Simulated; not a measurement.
# EuCuSb: parallel and opposed starts

Does EuCuSb prefer parallel or opposed moments?

Main program and level: unnamed code; PBE with U = 6 eV on Eu f; plane-wave spin-polarised DFT, collinear, PAW, self-consistent single point; PAW set soft_1.

In doubt: couplings from runs with rigid moments are approximate, which bears on exchange couplings and what follows from them.

## (1) The structure

The structure is hexagonal, space group P6_3/mmc (No. 194). The conventional cell has a = 4.513 Å, b = 4.513 Å, c = 8.546 Å, α = 90.00°, β = 90.00°, γ = 120.00°. Nearest to Eu lie 6 Cu at 3.37 Å and 6 Sb at 3.37 Å. Nearest to Cu lie 3 Sb at 2.61 Å and 6 Eu at 3.37 Å. Sb has 3 Cu at 2.61 Å and 6 Eu at 3.37 Å nearest. Farther neighbours are not listed.

## (2) Order 1, typed as ferro ++

The density is converged from the given moments; the state reached depends on that start.

All moments start parallel, the simplest order.

input.yaml

```yaml
crystal:
  lattice:
    - [4.513, 0.0, 0.0]
    - [-2.2565, 3.908373, 0.0]
    - [0.0, 0.0, 8.546]
  atoms:
    - { symbol: Eu, position: [0.0, 0.0, 0.0], spin: 7.0 }
    - { symbol: Eu, position: [0.0, 0.0, 0.5], spin: 7.0 }
    - { symbol: Cu, position: [0.33333333, 0.66666667, 0.75] }
    - { symbol: Cu, position: [0.66666667, 0.33333333, 0.25] }
    - { symbol: Sb, position: [0.33333333, 0.66666667, 0.25] }
    - { symbol: Sb, position: [0.66666667, 0.33333333, 0.75] }
magnetization:
  spin_polarized: true
kpoints:
  mp_grid: { grid: [8, 8, 4] }
hamiltonian:
  xc: pbe
  hubbard:
    sites: [{ species: Eu, l: f, u_eff: 6.0 }]
    projectors: ortho-atomic
  pseudopotentials: { kind: paw, paw: { folder: soft_1 } }
scf:
  occupations: { method: fermi_dirac, width: 0.05 }
  lower_state_search: "off"
checkpoint:
  write: ground.run
  compress: false
  write_wavefunctions: false
  write_every: 100000
```

The run is started by

```console
$ dft run input.yaml --threads 8 --pin off --max-ram 15360MiB --backend cpu --events-out ev --progress --plain --runs-dir out
```

Numbers of over 12 decimals in the logs are rounded to 6 here.

Output:

```text
Engine: dft, aarch64-unknown-linux-gnu
Pseudopotentials: kind: paw
Pseudopotential: Eu, paw, valence charge 17, recommended cutoff 420 eV (normal), soft_1/Eu.paw
Pseudopotential: Cu, paw, valence charge 19, recommended cutoff 420 eV (normal), soft_1/Cu.paw
Pseudopotential: Sb, paw, valence charge 15, recommended cutoff 420 eV (normal), soft_1/Sb.paw
Functional definition: PBE
  parameter kappa = 0.804
  parameter beta = 0.066725
  exchange = pbe_x(kappa = kappa, mu = beta*pi^2/3)
  correlation = pbe_c(beta = beta)
Crystal: 6 atoms, lattice volume = 150.739 Å³
Basis set: ecut = 420 eV, 2975 PW (Γ)
Bands: 70, of which v1, the nominal top of the filled ones, is band 51 counted from 1 (50 counted from 0)
Symmetry: 24 space group operations
Space group: P63/mmc (ITA 194), of the structure as read, at distance tolerance 5.3e-5 Å
Magnetic group: BNS 194.263 (UNI 1493), of the structure as read, at distance tolerance 5.3e-5 Å
k-points: 30 of 256
Non-local potential: Eu, projectors of the file, l = 0: 3, l = 1: 2, l = 2: 2, l = 3: 3
Non-local potential: Cu, projectors of the file, l = 0: 3, l = 1: 2, l = 2: 3, l = 3: 1
Non-local potential: Sb, projectors of the file, l = 0: 2, l = 1: 2, l = 2: 2, l = 3: 1
PAW form: soft (Blöchl's): semilocal exchange-correlation on the pseudo side does not see the compensation charge
PAW one-centre angular grid: Eu, 590 points (default); XC on 64 Gauss nodes
PAW one-centre angular grid: Cu, 590 points (default); XC on 64 Gauss nodes
PAW one-centre angular grid: Sb, 590 points (default); XC on 64 Gauss nodes
Initial density: superposition of atomic densities (chi_scale 0.1, normalization cell)
Starting moments: Σ|m| = 14 μB on 2 of 6 sites
Initial wavefunctions: pseudopotential atomic-orbital guess
Functional: x = pbe(κ = 0.804, μ = 0.219515), c = pbe(β = 0.066725)
SCF iter   1: F=—  HF=-43756.792190 eV  |F-HF|=—  |Δ(HF+E_count)|=         —  Δρ=2.44e-1 (↑2.44e-1 ↓1.80e-1)  dr2=5.59e1  dr2_m=4.73e1  M=14.773 μB ∫|m|=15.933 μB  β_m=1.00  ethr=3.10e-3  ⟨swp⟩=5.9  Hψ=16042  notcnv=0  defer=3
preconditioner: auto → Kerker (q_TF=auto, 2.556 Å⁻¹)  [metal: Δε(μ)=0.022 eV  Ē_g=9.901 eV  σ=0.050 eV  W_gap=0.11  n_scr=36 (ndim 8)  ℏωp=23.8 eV  f_vac=0.000  D(μ)=4.56/eV (n_scr^D=36)]
spin=Collinear: Kerker preconditioning applied to the charge; magnetization (m = ρ↑ − ρ↓) channel mixes plain (no charge-response kernel on spin).
SCF iter   2: F=—  HF=-43744.199628 eV  |F-HF|=—  |Δ(HF+E_count)|=    1.26e1  Δρ=6.77e-2 (↑6.77e-2 ↓3.43e-2)  dr2=6.29e0  dr2_m=1.08e0  M=14.041 μB ∫|m|=14.588 μB  β_m=1.00  ethr=3.10e-3  ⟨swp⟩=4.0  Hψ=12053  notcnv=0  defer=425
SCF iter   3: F=—  HF=-43746.780243 eV  |F-HF|=—  |Δ(HF+E_count)|=    2.58e0  Δρ=2.20e-2 (↑2.20e-2 ↓8.07e-3)  dr2=1.14e0  dr2_m=1.14e-1  M=14.045 μB ∫|m|=14.466 μB  β_m=1.00  ethr=3.10e-3  ⟨swp⟩=2.7  Hψ=9892  notcnv=0  defer=430
SCF iter   4: F=—  HF=-43751.627191 eV  |F-HF|=—  |Δ(HF+E_count)|=    4.85e0  Δρ=1.36e-2 (↑1.36e-2 ↓1.35e-2)  dr2=8.49e-1  dr2_m=1.00e-2  M=14.046 μB ∫|m|=14.392 μB  β_m=1.00  ethr=1.12e-3  ⟨swp⟩=3.5  Hψ=10000  notcnv=0  defer=433
SCF iter   5: F=—  HF=-43754.714615 eV  |F-HF|=—  |Δ(HF+E_count)|=    3.09e0  Δρ=7.94e-3 (↑7.94e-3 ↓7.17e-3)  dr2=2.12e-1  dr2_m=2.16e-3  M=14.038 μB ∫|m|=14.353 μB  β_m=0.30  ethr=8.33e-4  ⟨swp⟩=2.7  Hψ=7666  notcnv=0  defer=435
Mixer restart at iter 5: flushing history
spin-set hold released at iteration 5 (site moments contracting): the magnetisation degrees of freedom join the quasi-Newton model from the next iteration; the mixer history was flushed
SCF iter   6: F=—  HF=-43755.787407 eV  |F-HF|=—  |Δ(HF+E_count)|=    1.07e0  Δρ=3.88e-3 (↑3.37e-3 ↓3.88e-3)  dr2=6.97e-2  dr2_m=3.53e-3  M=14.041 μB ∫|m|=14.350 μB  β_m=0.64  ethr=2.08e-4  ⟨swp⟩=2.2  Hψ=7941  notcnv=0  defer=430
SCF iter   7: F=—  HF=-43757.294671 eV  |F-HF|=—  |Δ(HF+E_count)|=    1.51e0  Δρ=1.55e-2 (↑1.55e-2 ↓1.39e-2)  dr2=7.46e-1  dr2_m=1.19e-2  M=14.032 μB ∫|m|=14.303 μB  β_m=0.46  ethr=6.83e-5  ⟨swp⟩=4.1  Hψ=10617  notcnv=0  defer=430
SCF iter   8: F=—  HF=-43757.125504 eV  |F-HF|=—  |Δ(HF+E_count)|=   1.69e-1  Δρ=2.48e-3 (↑2.48e-3 ↓1.64e-3)  dr2=8.13e-3  dr2_m=4.85e-3  M=14.041 μB ∫|m|=14.325 μB  β_m=0.73  ethr=6.83e-5  ⟨swp⟩=2.7  Hψ=9020  notcnv=0  defer=419
SCF iter   9: F=—  HF=-43757.130104 eV  |F-HF|=—  |Δ(HF+E_count)|=   4.60e-3  Δρ=6.19e-4 (↑5.96e-4 ↓6.19e-4)  dr2=3.54e-3  dr2_m=1.70e-5  M=14.042 μB ∫|m|=14.332 μB  β_m=0.68  ethr=7.97e-6  ⟨swp⟩=2.4  Hψ=7800  notcnv=0  defer=419
SCF iter  10: F=—  HF=-43757.129511 eV  |F-HF|=—  |Δ(HF+E_count)|=   5.93e-4  Δρ=7.16e-4 (↑7.16e-4 ↓5.17e-4)  dr2=1.72e-3  dr2_m=7.29e-5  M=14.042 μB ∫|m|=14.331 μB  β_m=0.81  ethr=3.47e-6  ⟨swp⟩=2.3  Hψ=7184  notcnv=0  defer=419
SCF iter  11: F=—  HF=-43757.129460 eV  |F-HF|=—  |Δ(HF+E_count)|=   5.07e-5  Δρ=2.73e-4 (↑2.73e-4 ↓2.07e-4)  dr2=4.25e-4  dr2_m=7.41e-6  M=14.043 μB ∫|m|=14.335 μB  β_m=0.87  ethr=1.69e-6  ⟨swp⟩=2.1  Hψ=5989  notcnv=0  defer=419
SCF iter  12: F=—  HF=-43757.129422 eV  |F-HF|=—  |Δ(HF+E_count)|=   3.85e-5  Δρ=9.06e-5 (↑9.06e-5 ↓8.69e-5)  dr2=8.92e-5  dr2_m=2.97e-7  M=14.043 μB ∫|m|=14.335 μB  β_m=0.93  ethr=4.17e-7  ⟨swp⟩=2.0  Hψ=6211  notcnv=0  defer=419
SCF iter  13: F=—  HF=-43757.129415 eV  |F-HF|=—  |Δ(HF+E_count)|=   6.92e-6  Δρ=4.06e-5 (↑4.06e-5 ↓2.71e-5)  dr2=9.70e-6  dr2_m=1.75e-7  M=14.043 μB ∫|m|=14.335 μB  β_m=0.86  ethr=8.74e-8  ⟨swp⟩=2.0  Hψ=6432  notcnv=0  defer=419
SCF iter  14: F=—  HF=-43757.129413 eV  |F-HF|=—  |Δ(HF+E_count)|=   1.74e-6  Δρ=2.23e-5 (↑2.23e-5 ↓1.92e-5)  dr2=2.10e-6  dr2_m=1.48e-8  M=14.043 μB ∫|m|=14.335 μB  β_m=0.93  ethr=9.51e-9  ⟨swp⟩=2.0  Hψ=5856  notcnv=0  defer=419
SCF iter  15: F=—  HF=-43757.129413 eV  |F-HF|=—  |Δ(HF+E_count)|=   2.80e-7  Δρ=4.45e-6 (↑4.45e-6 ↓3.74e-6)  dr2=1.87e-7  dr2_m=1.87e-9  M=14.043 μB ∫|m|=14.335 μB  β_m=0.97  ethr=2.06e-9  ⟨swp⟩=2.1  Hψ=5348  notcnv=0  defer=419
SCF iter  16: F=-43757.129413 eV  HF=-43757.129413 eV  |F-HF|=3.64e-9  |Δ(HF+E_count)|=   7.18e-9  Δρ=1.83e-6 (↑1.64e-6 ↓1.83e-6)  dr2=1.92e-8  dr2_m=4.14e-10  M=14.043 μB ∫|m|=14.335 μB  ethr=9.80e-11  ⟨swp⟩=13.5  Hψ=19914  notcnv=0
SCF 1 converged in 16 iterations: F = -43757.129413 eV  dr2 = 1.92e-8
  greatest PAW one-centre occupation: 1.001 electrons in one spin orbital (limit 2), on the Eu atom at site 1 (counted from 0), in its partial waves of l = 0
SCF converged after 16 iterations
Magnetization: 14.0427 μB (58.0213 up, 43.9787 down)
Absolute magnetization: 14.3375 μB (∫|ρ↑−ρ↓|, with the PAW one-centre terms)
Spin contamination: 0.0266 ħ² per cell (⟨S²⟩ above its minimum at these occupations)
Per-site moments (μB) at R_I (Å): [(6.943583, 1.389928), (6.943583, 1.389928), (-0.016928, 1.074803), (-0.016928, 1.074803), (-0.033170, 1.074803), (-0.033170, 1.074803)]
Free energy (F): -43757.129413 eV
Harris-Foulkes:  -43757.129413 eV  (|F-HF|=3.64e-9)
Internal energy: -43757.124803 eV  (E = F + TS)
E sigma→0 (E₀):  -43757.127108 eV
Entropy (-TS):   -0.004609 eV (-0.768 meV/atom)
Fermi energy:    11.735117 eV
--- Per-component energies (eV) ---
  E_band       = -1202.365688
  E_kinetic    = 1436.703380
  E_local      = -18682.937374  (includes V_loc(G=0)·N_el)
  E_nonlocal   = 3935.790350
  E_hartree    = 7888.498435
  E_xc         = -625.635449
  E_vxc        = -698.212523  (∫ρ·V_xc dr)
  E_hubbard    = 0.302672  (on-site DFT+U / exact-exchange correction)
  E_vhub       = -41.196535  (the Hubbard potential's part of the band-sum identity)
  E_paw        = -25671.292371  (= ΣΔE_a)
  E_vpaw       = -2929.503092  (= ΣTr[D̂ρ^β])
  E_aug_tail   = 0.002387  (compensation charges beyond the density's cutoff)
  E_ewald      = -12038.556832
  E_smearing   = -0.004609  (= −TS)
  E_closure    = 0.000000  (closes the sum)
  Σ components = -43757.129413   (vs F -43757.129413, Δ=0.00e0)
Occupation matrices written to <dir>
```

Run time: 8.5 s. Hardware: 8 threads of Arm Neoverse V2, shared host; peak memory 1.1 GiB.

Site moment by atom:

| atom | site moment (μB) |
| --- | --- |
| Eu1 | 6.94 |
| Eu2 | 6.94 |
| Cu3 | -0.02 |
| Cu4 | -0.02 |
| Sb5 | -0.03 |
| Sb6 | -0.03 |

The run ends ferromagnetic, with moments up to 6.94 μB.

## (3) Start 2: antiferro +−

Opposed moments come next; the k mesh has the same density, so that energies compare.

input.yaml, as its differences from that of step 2:

```diff
@@ -7,3 +7,3 @@
     - { symbol: Eu, position: [0.0, 0.0, 0.0], spin: 7.0 }
-    - { symbol: Eu, position: [0.0, 0.0, 0.5], spin: 7.0 }
+    - { symbol: Eu, position: [0.0, 0.0, 0.5], spin: -7.0 }
     - { symbol: Cu, position: [0.33333333, 0.66666667, 0.75] }
```

Output:

```text
[...]
Crystal: 6 atoms, lattice volume = 150.739 Å³
Basis set: ecut = 420 eV, 2975 PW (Γ)
Bands: 70, of which v1, the nominal top of the filled ones, is band 51 counted from 1 (50 counted from 0)
Symmetry: 12 space group operations
[...]
k-points: 35 of 256
[...]
Starting moments: Σ|m| = 14 μB on 2 of 6 sites
Starting magnetic order: altermagnet, g-wave, bulk spin-momentum locking; spin-degenerate planes through Γ normal to [0 0 1], [1 -1 0], [1 2 0], [2 1 0] of the run's lattice
[...]
SCF iter   1: F=—  HF=-43756.782559 eV  |F-HF|=—  |Δ(HF+E_count)|=         —  Δρ=2.12e-1 (↑2.12e-1 ↓2.12e-1)  dr2=5.26e1  dr2_m=4.70e1  M=0.000 μB ∫|m|=15.367 μB  β_m=1.00  ethr=3.10e-3  ⟨swp⟩=4.9  Hψ=19440  notcnv=0  defer=132
[...]
SCF iter  17: F=-43757.128173 eV  HF=-43757.128173 eV  |F-HF|=5.15e-9  |Δ(HF+E_count)|=   4.18e-8  Δρ=1.43e-6 (↑1.43e-6 ↓8.97e-7)  dr2=7.54e-9  dr2_m=6.23e-10  M=0.000 μB ∫|m|=14.342 μB  ethr=8.74e-11  ⟨swp⟩=3.1  Hψ=12269  notcnv=0
SCF 1 converged in 17 iterations: F = -43757.128173 eV  dr2 = 7.54e-9
[...]
SCF converged after 17 iterations
Magnetization: 0.0000 μB (51.0000 up, 51.0000 down)
Absolute magnetization: 14.3531 μB (∫|ρ↑−ρ↓|, with the PAW one-centre terms)
[...]
Per-site moments (μB) at R_I (Å): [(6.954175, 1.389928), (-6.954169, 1.389928), (-4.335589468532344e-7, 1.074803), (-4.3355894651887313e-7, 1.074803), (-1.6493654218502436e-7, 1.074803), (-1.649365423814535e-7, 1.074803)]
Free energy (F): -43757.128173 eV
[...]
Internal energy: -43757.123127 eV  (E = F + TS)
E sigma→0 (E₀):  -43757.125650 eV
Entropy (-TS):   -0.005046 eV (-0.841 meV/atom)
Fermi energy:    11.817437 eV
[...]
Occupation matrices written to <dir>
```

Wall time 11 s (8 threads); peak memory 1.2 GiB.

Site moment by atom:

| atom | site moment (μB) |
| --- | --- |
| Eu1 | 6.95 |
| Eu2 | -6.95 |
| Cu3 | 0.00 |
| Cu4 | 0.00 |
| Sb5 | 0.00 |
| Sb6 | 0.00 |

The run ends antiferromagnetic, with moments up to 6.95 μB, 0.207 meV an atom above the first run in free energy.

## (4) Run 3 (antiferro q=(0,1/2,0) +−−+)

Wavevectors q are in fractions of the reciprocal vectors of the first cell as typed.

The cell is doubled to 12 atoms to hold this order.

input.yaml, the sections that differ from step 3:

```yaml
crystal:
  lattice:
    - [4.513, 0.0, 0.0]
    - [-4.513, 7.816746, 0.0]
    - [0.0, 0.0, 8.546]
  atoms:
    - { symbol: Eu, position: [0.0, 0.0, 0.0], spin: 7.0 }
    - { symbol: Eu, position: [0.0, 0.5, 0.0], spin: -7.0 }
    - { symbol: Eu, position: [0.0, 0.0, 0.5], spin: -7.0 }
    - { symbol: Eu, position: [0.0, 0.5, 0.5], spin: 7.0 }
    - { symbol: Cu, position: [0.33333333, 0.333333335, 0.75] }
    - { symbol: Cu, position: [0.33333333, 0.833333335, 0.75] }
    - { symbol: Cu, position: [0.66666667, 0.166666665, 0.25] }
    - { symbol: Cu, position: [0.66666667, 0.666666665, 0.25] }
    - { symbol: Sb, position: [0.33333333, 0.333333335, 0.25] }
    - { symbol: Sb, position: [0.33333333, 0.833333335, 0.25] }
    - { symbol: Sb, position: [0.66666667, 0.166666665, 0.75] }
    - { symbol: Sb, position: [0.66666667, 0.666666665, 0.75] }
kpoints:
  mp_grid: { grid: [8, 4, 4] }
# magnetization, hamiltonian, scf, checkpoint: as in step 3
```

Output:

```text
[...]
Crystal: 12 atoms, lattice volume = 301.477 Å³
Basis set: ecut = 420 eV, 5921 PW (Γ)
Bands: 140, of which v1, the nominal top of the filled ones, is band 102 counted from 1 (101 counted from 0)
Symmetry: 8 space group operations
[...]
k-points: 39 of 128
[...]
Starting moments: Σ|m| = 28 μB on 4 of 12 sites
[...]
Free energy (F): -87514.251212 eV
[...]
Internal energy: -87514.240864 eV  (E = F + TS)
E sigma→0 (E₀):  -87514.246038 eV
Entropy (-TS):   -0.010348 eV (-0.862 meV/atom)
Fermi energy:    11.834783 eV
[...]
Occupation matrices written to <dir>
[key lines of the parts left out:]
SCF converged after 16 iterations
Magnetization: 0.0000 μB (102.0000 up, 102.0000 down)
```

It took 23 s on 8 threads; peak memory 3.7 GiB.

Site moment by atom:

| atom | site moment (μB) |
| --- | --- |
| Eu1 | 6.95 |
| Eu2 | -6.95 |
| Eu3 | -6.95 |
| Eu4 | 6.95 |
| Cu5 | 0.00 |
| Cu6 | 0.00 |
| Cu7 | 0.00 |
| Cu8 | 0.00 |
| Sb9 | 0.00 |
| Sb10 | 0.00 |
| Sb11 | 0.00 |
| Sb12 | 0.00 |

The run ends antiferromagnetic, with moments up to 6.95 μB, 0.634 meV an atom above the first run in free energy.

## (5) Order 4, typed as antiferro q=(0,1/2,0) +−+−

The density is converged from the given moments; the state reached depends on that start.

The cell is doubled to 12 atoms to hold this order.

input.yaml, as its differences from that of step 4:

```diff
@@ -8,4 +8,4 @@
     - { symbol: Eu, position: [0.0, 0.5, 0.0], spin: -7.0 }
-    - { symbol: Eu, position: [0.0, 0.0, 0.5], spin: -7.0 }
-    - { symbol: Eu, position: [0.0, 0.5, 0.5], spin: 7.0 }
+    - { symbol: Eu, position: [0.0, 0.0, 0.5], spin: 7.0 }
+    - { symbol: Eu, position: [0.0, 0.5, 0.5], spin: -7.0 }
     - { symbol: Cu, position: [0.33333333, 0.333333335, 0.75] }
```

Output:

```text
[...]
Crystal: 12 atoms, lattice volume = 301.477 Å³
Basis set: ecut = 420 eV, 5921 PW (Γ)
Bands: 140, of which v1, the nominal top of the filled ones, is band 102 counted from 1 (101 counted from 0)
[... 1 set-up line as in the run before ...]
[...]
k-points: 39 of 128
[...]
Starting moments: Σ|m| = 28 μB on 4 of 12 sites
[...]
Free energy (F): -87514.255259 eV
[...]
Internal energy: -87514.245161 eV  (E = F + TS)
E sigma→0 (E₀):  -87514.250210 eV
Entropy (-TS):   -0.010098 eV (-0.841 meV/atom)
Fermi energy:    11.832308 eV
[...]
Occupation matrices written to <dir>
[key lines of the parts left out:]
SCF converged after 16 iterations
Magnetization: 0.0000 μB (102.0000 up, 102.0000 down)
```

Wall time 23 s (8 threads); peak memory 3.6 GiB.

The run ends antiferromagnetic, with moments up to 6.95 μB, 0.297 meV an atom above the first run in free energy.

## (6) Run 5 (antiferro q=(0,0,1/2) +−+−)

This order needs a doubled cell of 12 atoms.

This run holds the same structure in another cell (b 9.026 → 4.513 Å, c 8.546 → 17.092 Å).

input.yaml, the sections that differ from step 5:

```yaml
crystal:
  lattice:
    - [4.513, 0.0, 0.0]
    - [-2.2565, 3.908373, 0.0]
    - [0.0, 0.0, 17.092]
  atoms:
    - { symbol: Eu, position: [0.0, 0.0, 0.0], spin: 7.0 }
    - { symbol: Eu, position: [0.0, 0.0, 0.5], spin: -7.0 }
    - { symbol: Eu, position: [0.0, 0.0, 0.25], spin: 7.0 }
    - { symbol: Eu, position: [0.0, 0.0, 0.75], spin: -7.0 }
    - { symbol: Cu, position: [0.33333333, 0.66666667, 0.375] }
    - { symbol: Cu, position: [0.33333333, 0.66666667, 0.875] }
    - { symbol: Cu, position: [0.66666667, 0.33333333, 0.125] }
    - { symbol: Cu, position: [0.66666667, 0.33333333, 0.625] }
    - { symbol: Sb, position: [0.33333333, 0.66666667, 0.125] }
    - { symbol: Sb, position: [0.33333333, 0.66666667, 0.625] }
    - { symbol: Sb, position: [0.66666667, 0.33333333, 0.375] }
    - { symbol: Sb, position: [0.66666667, 0.33333333, 0.875] }
kpoints:
  mp_grid: { grid: [8, 8, 2] }
# magnetization, hamiltonian, scf, checkpoint: as in step 5
```

Output:

```text
[...]
Crystal: 12 atoms, lattice volume = 301.477 Å³
Basis set: ecut = 420 eV, 5907 PW (Γ)
Bands: 140, of which v1, the nominal top of the filled ones, is band 102 counted from 1 (101 counted from 0)
[... 1 set-up line as in the run before ...]
[...]
k-points: 20 of 128 (time reversal used)
[...]
Starting moments: Σ|m| = 28 μB on 4 of 12 sites
[...]
Free energy (F): -87514.260008 eV
[...]
Internal energy: -87514.250794 eV  (E = F + TS)
E sigma→0 (E₀):  -87514.255401 eV
Entropy (-TS):   -0.009214 eV (-0.768 meV/atom)
Fermi energy:    11.769636 eV
[...]
Occupation matrices written to <dir>
[key lines of the parts left out:]
SCF converged after 17 iterations
Magnetization: 0.0000 μB (102.0000 up, 102.0000 down)
```

Run time: 24 s. Hardware: 8 threads; peak memory 2.6 GiB; 3 min of CPU time.

The run ends antiferromagnetic, with moments up to 6.95 μB, 0.0986 meV an atom below the first run in free energy.

## (7) Ranking

Lowest of the starts tried; no proof of the ground state. Ranking, by row:

| typed order | final state | order kept | energy over the lowest (meV an atom) | energy (meV a magnetic atom) | largest moment (μB) | net moment (μB a cell) | atoms |
| --- | --- | --- | --- | --- | --- | --- | --- |
| antiferro q=(0,0,1/2) +-+- | antiferromagnetic | yes | 0 | 0 | 6.951 | 0 | 12 |
| ferro ++ | ferromagnetic | yes | 0.099 | 0.296 | 6.944 | 14.04 | 6 |
| antiferro +- | antiferromagnetic | yes | 0.305 | 0.915 | 6.954 | 0 | 6 |
| antiferro q=(0,1/2,0) +-+- | antiferromagnetic | yes | 0.396 | 1.187 | 6.951 | 0 | 12 |
| antiferro q=(0,1/2,0) +--+ | antiferromagnetic | yes | 0.733 | 2.199 | 6.948 | 0 | 12 |

## (8) Against a Heisenberg model

Couplings from a run on the lowest state (rigid moments), the nearest shells, then any above a tenth of the largest J:

| pair | distance (Å) | mean J (meV) | range within the shell (meV) |
| --- | --- | --- | --- |
| Eu–Eu | 4.27 | 0.144 | 0.19 |
| Eu–Eu | 4.51 | 0.119 | 0 |
| Eu–Eu | 6.21 | -0.0373 | 0.019 |
| Eu–Eu | 7.82 | -0.0262 | 0 |
| Eu–Eu | 8.55 | 0.0101 | 0 |
| Eu–Eu | 8.91 | 0.0291 | 0 |
| Eu–Eu | 9.03 | 0.0196 | 0 |
| Eu–Eu | 9.66 | -0.00710 | 0 |

With E = −Σ J e·e over ordered pairs, summed pair by pair out to 11.58 Å, the orders cost (meV a magnetic atom):

| typed order | self-consistent | from the couplings |
| --- | --- | --- |
| antiferro q=(0,0,1/2) +-+- | 0.0 | 0.0 |
| ferro ++ | 0.3 | 0.4 |
| antiferro +- | 0.9 | 0.9 |
| antiferro q=(0,1/2,0) +-+- | 1.2 | 0.8 |
| antiferro q=(0,1/2,0) +--+ | 2.2 | 1.5 |

## (9) Outcome

```yaml
lowest_state_found: antiferromagnetic (typed antiferro q=(0,0,1/2) +−+−)
largest_site_moment_in_that_state: 6.95 μB
net_moment_a_cell_in_that_state: 0 μB
next_state: ferromagnetic, 0.296 meV a magnetic atom higher
```

**Reading.** Of the runs that finished, the antiferromagnetic state from the start «antiferro q=(0,0,1/2) +−+−» lies lowest, with moments up to 6.95 μB, 0.30 meV a magnetic atom below the next, a ferromagnetic state. The two lowest states lie so close that the mesh, the functional or spin–orbit coupling could swap them. The moments on Eu change by no more than 1 % between the orders, so they keep their size. The couplings rank the orders otherwise than the self-consistent runs; why was not tested.

**Limits.** Only free energies at a smearing of 0.05 eV are compared; with states at the Fermi level the differences shift at zero width. Only 5 distinct end states were reached, which is no proof of the ground state: further patterns and wavevectors are not in the ranking. The cell is a database entry; whether it is the phase that this substance takes at low temperature was not checked, so the results belong to this structure alone. The program's own search for lower states was off in the run that this rests on. The 4f shell is half filled, so it carries no orbital moment to first order.

[Logs and program files are shortened in this print: banners, set-up blocks, solver, clock and traceback lines can be left out without a mark of their own.]

[Logs are printed without paths, hosts, clocks, repeated set-up lines and the standing remarks that a program may print on its own settings, such as how far it seeks lower states.]

[Hosts, paths, dates, database ids (printed as entryN), source tags and the programs' standing remarks are cut or masked in the printed files.]

[Where a cell is said to come from a database of computed structures, the database is the Materials Project.]
